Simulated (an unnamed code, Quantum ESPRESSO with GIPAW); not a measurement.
# LiH3O2: NMR parameters from first principles

What would the 7Li NMR spectrum of LiH3O2 look like, and which site gives which line?

Program: Quantum ESPRESSO with GIPAW 8.0dev (patched build). Level of theory: DFT, PBEsol, plane-wave PAW (pslibrary 1.0.0 recipes), scalar-relativistic, GIPAW; a patched development version of the program. Results are calculated unless marked as measured.

This is a report of a sequence of runs, with most program output left out.

## Step 1: The starting structure

Symmetry: C2/m, No. 12, monoclinic system. Conventional cell: a = 7.370 Å, b = 8.260 Å, c = 3.190 Å, α = 90.00°, β = 110.30°, γ = 90.00°. O has 3 H at 0.98 to 1.61 Å and 2 Li at 1.98 Å nearest. Nearest to O lie 2 H at 1.03 Å and 2 Li at 1.96 Å. Nearest to Li lie 4 O at 1.96 to 1.98 Å. H has 1 O at 0.98 Å nearest. H has 1 O at 1.03 Å nearest. Farther neighbours and most contacts between anions are not listed.

The cell is an entry of the Crystallography Open Database; it need not be the form that is stable at ambient conditions.

This structure had its atoms relaxed beforehand (DFT, PBEsol, plane-wave PAW (pslibrary 1.0.0 recipes), Quantum ESPRESSO with GIPAW), starting from the database entry, since shieldings follow bond lengths closely.

## Step 2: The SCF step

The shielding is a linear response of the occupied states, which this run provides. It is converged far beyond what an energy needs, since the response uses the wavefunctions themselves. No empty states are asked for: the response is solved without them. The mesh has a spacing of 0.36 Å⁻¹ at most. The PAW files were made with ld1.x from the pslibrary 1.0.0 recipes, with GIPAW reconstruction switched on.

The input, scf.in:

```
&control
  calculation = 'scf'
  prefix = 'x'
  outdir = './tmp/'
  pseudo_dir = './'
/
&system
  ibrav = 0
  nat = 12
  ntyp = 3
  ecutwfc = 55
  ecutrho = 330
  nbnd = 18
/
&electrons
  conv_thr = 1.0d-10
  mixing_beta = 0.7
  electron_maxstep = 100
/
ATOMIC_SPECIES
  O 15.999 O.pbesol-n-kjpaw_psl.1.0.0-gipaw.UPF
  Li 6.940 Li.pbesol-sl-kjpaw_psl.1.0.0-gipaw.UPF
  H 1.008 H.pbesol-kjpaw_psl.1.0.0-gipaw.UPF
CELL_PARAMETERS angstrom
  3.68500000 -4.13000000 0.00000000
  3.68500000 4.13000000 0.00000000
  -1.10672473 0.00000000 2.99186570
ATOMIC_POSITIONS crystal
  O 0.71724989 0.71724989 0.61832257
  O 0.28275011 0.28275011 0.38167743
  O 0.20567901 0.79432099 -0.00000000
  O 0.79432099 0.20567901 0.00000000
  Li 0.34459409 0.65540591 0.50000000
  Li 0.65540591 0.34459409 0.50000000
  H 0.73667980 0.73667980 0.32920873
  H 0.26332020 0.26332020 0.67079127
  H 0.24397934 0.98585269 0.14091304
  H 0.01414731 0.75602066 0.85908696
  H 0.75602066 0.01414731 0.85908696
  H 0.98585269 0.24397934 0.14091304
K_POINTS automatic
  4 4 6 0 0 0
```

Started as:

```bash
$ mpirun -np 4 pw.x -nk 4 -in scf.in > scf.out
```

It converged in 40 cycles to an estimated accuracy of 3e-12 Ry, on 34 irreducible k-points.

## Step 3: GIPAW: job nmr

A uniform field breaks periodicity, so gipaw.x applies it as a wave of small q and takes the limit. It solves for the first-order states, builds the induced current and gets the field at each nucleus by Biot–Savart; the PAW spheres add what the smooth waves miss near the nuclei. pawproj makes the reconstruction use the PAW data sets' own projectors.

The input, nmr.in:

```
&inputgipaw
  job = 'nmr'
  prefix = 'x'
  tmp_dir = './tmp/'
  restart_mode = 'from_scratch'
  verbosity = 'low'
  q_gipaw = 0.01
  spline_ps = .true.
  conv_threshold = 1.0d-11
  use_nmr_macroscopic_shape = .false.
  pawproj(1) = .true.
  pawproj(2) = .true.
  pawproj(3) = .true.
/
```

Started as:

```bash
$ mpirun -np 4 gipaw.x -in nmr.in > nmr.out
```

The f-sum rule is met to 0.0030 of 32.3 (0.009 %). Converged shieldings require that this miss be small, but a small miss does not prove them.

From the symmetric part of each tensor, with principal values σ11 ≤ σ22 ≤ σ33: σ_iso is their mean, the span is σ33 − σ11 and the skew 3(σ_iso − σ22)/span. (gipaw.x prints an anisotropy in another convention.)

```csv
site,atom no.,atoms in cell,σ_iso (ppm),span (ppm),skew
O(1),1,2,228.9,42.3,0.19
O(2),3,2,234.7,71.4,0.24
Li,5,2,79.21,4.04,-0.41
H(1),7,2,21.88,18.37,0.97
H(2),9,4,12.65,35.54,0.90
```

The macroscopic shape term is switched off. For a spherical sample the valence susceptibility of this run would add about 7 ppm to every site, a rough estimate, since the susceptibility converges slowly and lacks part of the PAW terms. Differences within the crystal don't depend on it, but shieldings of different compounds can't be compared to better than a few ppm without it.

In this run the largest span is that of O(2) (site symmetry 2), with principal values 201.8, 228.9 and 273.2 ppm. On H(1) the most shielded direction lies 4° off its short bond to O.

## Step 4: Quadrupolar couplings

7Li, 2H and 17O have a quadrupole moment, which couples to the field gradient and broadens the lines. The gradient is a property of the ground-state density and needs no response; it is taken from a second code that counts the whole PAW charge. C_Q = eQV_zz/h, with Q = -0.0401 barn for 7Li, 0.00285783 barn for 2H, -0.02558 barn for 17O.

This step: DFT, PBEsol, plane-wave PAW, default files (PAW set soft_2), scalar-relativistic, field gradients (unnamed code), on the same atoms.

The input, input.yaml:

```yaml
crystal:
  lattice:
    - [3.685, -4.13, 0.0]
    - [3.685, 4.13, 0.0]
    - [-1.1067247285, 0.0, 2.9918657014]
  atoms:
    - { symbol: O, position: [0.7172498865, 0.7172498865, 0.6183225729] }
    - { symbol: O, position: [0.2827501135, 0.2827501135, 0.3816774271] }
    - { symbol: O, position: [0.2056790053, 0.7943209947, 0.0] }
    - { symbol: O, position: [0.7943209947, 0.2056790053, 0.0] }
    - { symbol: Li, position: [0.3445940874, 0.6554059126, 0.5] }
    - { symbol: Li, position: [0.6554059126, 0.3445940874, 0.5] }
    - { symbol: H, position: [0.7366797989, 0.7366797989, 0.3292087269] }
    - { symbol: H, position: [0.2633202011, 0.2633202011, 0.6707912731] }
    - { symbol: H, position: [0.2439793439, 0.9858526851, 0.1409130405] }
    - { symbol: H, position: [0.0141473149, 0.7560206561, 0.8590869595] }
    - { symbol: H, position: [0.7560206561, 0.0141473149, 0.8590869595] }
    - { symbol: H, position: [0.9858526851, 0.2439793439, 0.1409130405] }
kpoints:
  mp_grid: { grid: [4, 4, 6] }
scf:
  occupations: { method: fixed }
hamiltonian:
  xc: pbesol
  pseudopotentials: { kind: paw, frozen_core: stored }
output:
  forces: false
  stress: false
  efg:
    quadrupole_moments_barn: { O: -0.02558, Li: -0.0401, H: 0.00285783 }
  write_density: true
  write_potential: true
  elf: true
  volumetric_format: npy
```

Started as:

```bash
$ dft run input.yaml --threads 4 --pin off --max-ram 8192MiB --backend cpu --events-out ev --progress --plain --runs-dir out
```

Run time: 2.1 s. Hardware: 4 threads; peak memory 0.4 GiB; 5.2 s of CPU time.

Among nuclei of half-integer spin the second-order effect is largest for 17O on O(1) (spin 5/2, C_Q -7.68 MHz): at 9.4 T it moves the centre of gravity of the MAS line by -120 ppm from δ_iso, and by a quarter of that at twice the field, by δ_Q = −(3/40)(C_Q/ν0)²(1 + η²/3)[I(I+1) − 3/4]/[I²(2I−1)²] × 10⁶ ppm with ν0 = 54.3 MHz.

## Step 5: NMR parameters by site

A shielding is counted from the bare nucleus and a shift from a reference compound, with the opposite sign. A fitted line does better than one reference, as its slope takes up part of the functional's error. For ¹H and ⁷Li, with little paramagnetic shielding, slope and scatter come mostly from geometry, vibration and the shape term.

To turn shieldings into shifts, lines fitted to measured solids are used. 7Li: δ = (87.45 − σ), zero at aqueous Li+, fitted to 8 measured values, from Li2CO3, Li2O, Li2S, Li2Si2O5, LiBr, LiCl, LiF and LiPF6, with a scatter of 0.96 ppm r.m.s., with σ taken with the shape term of a sphere (7.0 ppm here); 1H: δ = (29.71 − σ) / 1.204, zero at TMS, fitted to 11 measured values, from Ca(BH4)2, Ca(OH)2, CsH2PO4, LiBH4, LiH, MgH2, NaH, NaOH and NH4H2PO4, with a scatter of 0.61 ppm r.m.s., with σ taken with the shape term of a sphere (7.0 ppm here). Kinds of site that fitted badly were split off after the misses were seen, so the scatter is that of the points kept.

Covalently bonded atoms count as neighbours within 1.18 times the sum of their radii. Otherwise a cation's neighbours lie within 1.2 times its shortest bond (1.3 for large cations, each anion's radius taken off where they differ), and an anion's are the cations that count it.

```csv
site,atom no.,atoms in cell,surroundings,bonds (Å),δ_iso (ppm),C_Q (MHz),η_Q
O(1),1,2,hydroxyl; 3 neighbours,0.98 to 1.98,-,-7.68,0.02
O(2),3,2,water; 4 neighbours,1.03 to 1.96,-,6.54,0.83
Li,5,2,LiO4,1.96 to 1.98,1.21,0.062,0.60
H(1),7,2,"bound to O, H bond to O at 2.22 Å",0.981,0.66,0.277,0.01
H(2),9,4,"bound to O, H bond to O at 1.61 Å",1.027,8.33,0.149,0.12
```

By surroundings the O shieldings are hydroxyl: 228.9; water: 234.7 ppm. The 2 H sites spread over 9.23 ppm in shielding, from H(2) (least shielded) to H(1).

Simulated spectrum, 7Li fast MAS, 16.4 T (271.4 MHz), central transition to second order, lines broadened by 0.5 ppm; rigid lattice, with dipolar and J couplings and satellite transitions left out: a single narrow line at 1.21 ppm.

Simulated spectrum: 1H MAS at 25 kHz, 7.05 T (300.2 MHz), lines broadened by 0.5 ppm; rigid lattice, with dipolar and J couplings left out. Lines over 1.5 % of the strongest (ppm: area): 8.33: 1.00, 0.66: 0.50.

At this broadening the 2 isotropic lines are resolved; in a real sample the residual dipolar coupling among these abundant spins may hide that.

Simulated spectrum: 17O fast MAS, 9.4 T (54.3 MHz), central transition to second order, lines broadened by 4.2 ppm; the axis counts ppm from the isotropic position of O(2), as −Δσ; rigid lattice, with dipolar and J couplings and satellite transitions left out.

| offset (ppm) | intensity |
| --- | --- |
| 28 | 0.00 |
| 17 | 0.00 |
| 6 | 0.00 |
| -5 | 0.13 |
| -15 | 0.14 |
| -26 | 0.16 |
| -37 | 0.82 |
| -38 | 1.00 |
| -47 | 0.60 |
| -58 | 0.49 |
| -69 | 0.46 |
| -79 | 0.46 |
| -89 | 0.50 |
| -100 | 0.59 |
| -105 | 0.68 |
| -111 | 0.60 |
| -121 | 0.67 |
| -125 | 0.73 |
| -132 | 0.57 |
| -143 | 0.37 |
| -153 | 0.36 |
| -164 | 0.39 |
| -175 | 0.51 |
| -180 | 0.75 |
| -185 | 0.27 |
| -196 | 0.14 |
| -207 | 0.13 |
| -217 | 0.12 |
| -227 | 0.08 |
| -238 | 0.07 |
| -249 | 0.03 |
| -259 | 0.03 |
| -270 | 0.03 |
| -281 | 0.03 |
| -291 | 0.02 |
| -302 | 0.00 |
| -313 | 0.00 |
| -323 | 0.00 |

Most prominent maxima (ppm: height): -38: 1.00, -105: 0.68, -125: 0.73, -180: 0.75.

## Step 6: Other settings and structures

Each row names what was changed: the structure as given shows what the relaxation did.

Changes of σ_iso (ppm) against the run above (PBEsol, cutoffs 55 and 330 Ry, mesh 4×4×6).

```csv
run,f-sum miss,O(1),O(2),Li,H(1),H(2)
structure as given,0.0037,-34.1,-59.6,+0.06,+2.22,+1.42
```

## Step 7: What came out

| Item | Value |
| --- | --- |
| 7Li shift | 1.21 ppm |
| 7Li size of C_Q | 0.062 MHz |
| 1H shift | 8.33, 0.66 ppm |
| 2H size of C_Q | 0.149, 0.277 MHz |
| 17O shielding without shape term | 228.9, 234.7 ppm |
| 17O size of C_Q | 7.68, 6.54 MHz |

In words: 7Li has one site (LiO4), with isotropic shift 1.21 ppm and C_Q 0.06 MHz. 1H has 2 sites, in the ratio 2:1: H(2) (bound to O, H bond to O at 1.61 Å) at a shift of 8.33 and H(1) (bound to O, H bond to O at 2.22 Å) at a shift of 0.66 ppm. A finer mesh and a higher cutoff were not carried through on these files. Hydrogen's values are less sure: spans of ¹H carry errors of some ppm on PAW files, the bulk susceptibility matters on its narrow scale, and it is treated as a fixed classical nucleus at 0 K. In PBE checks against another PAW code, field gradients made this way came out (cores as stored) 4 to 9 % larger on O (three silicas and corundum) and 6 % smaller on Al (corundum alone). Groups such as H2O often reorient fast at room temperature, which averages anisotropies and couplings that this rigid-lattice calculation keeps whole. This build of gipaw.x prints that it is not audited and that its numbers are no references by themselves. It also reports spline_ps as false although the input sets it; why was not traced. The field gradients use PAW files made for PBE. pw.x warned of eigenvalues not converged in some cycles of 1 ground-state run, which then met the threshold.

[Logs are printed without paths, hosts, clocks, repeated set-up lines and the standing remarks that a program may print on its own settings, such as how far it seeks lower states.]

[Hosts, paths, dates, database ids (printed as entryN), source tags and the programs' standing remarks are cut or masked in the printed files.]

[Where no reference line passes its bar on scatter, no shift is given, so a measured shift of this compound may stand uncompared.]
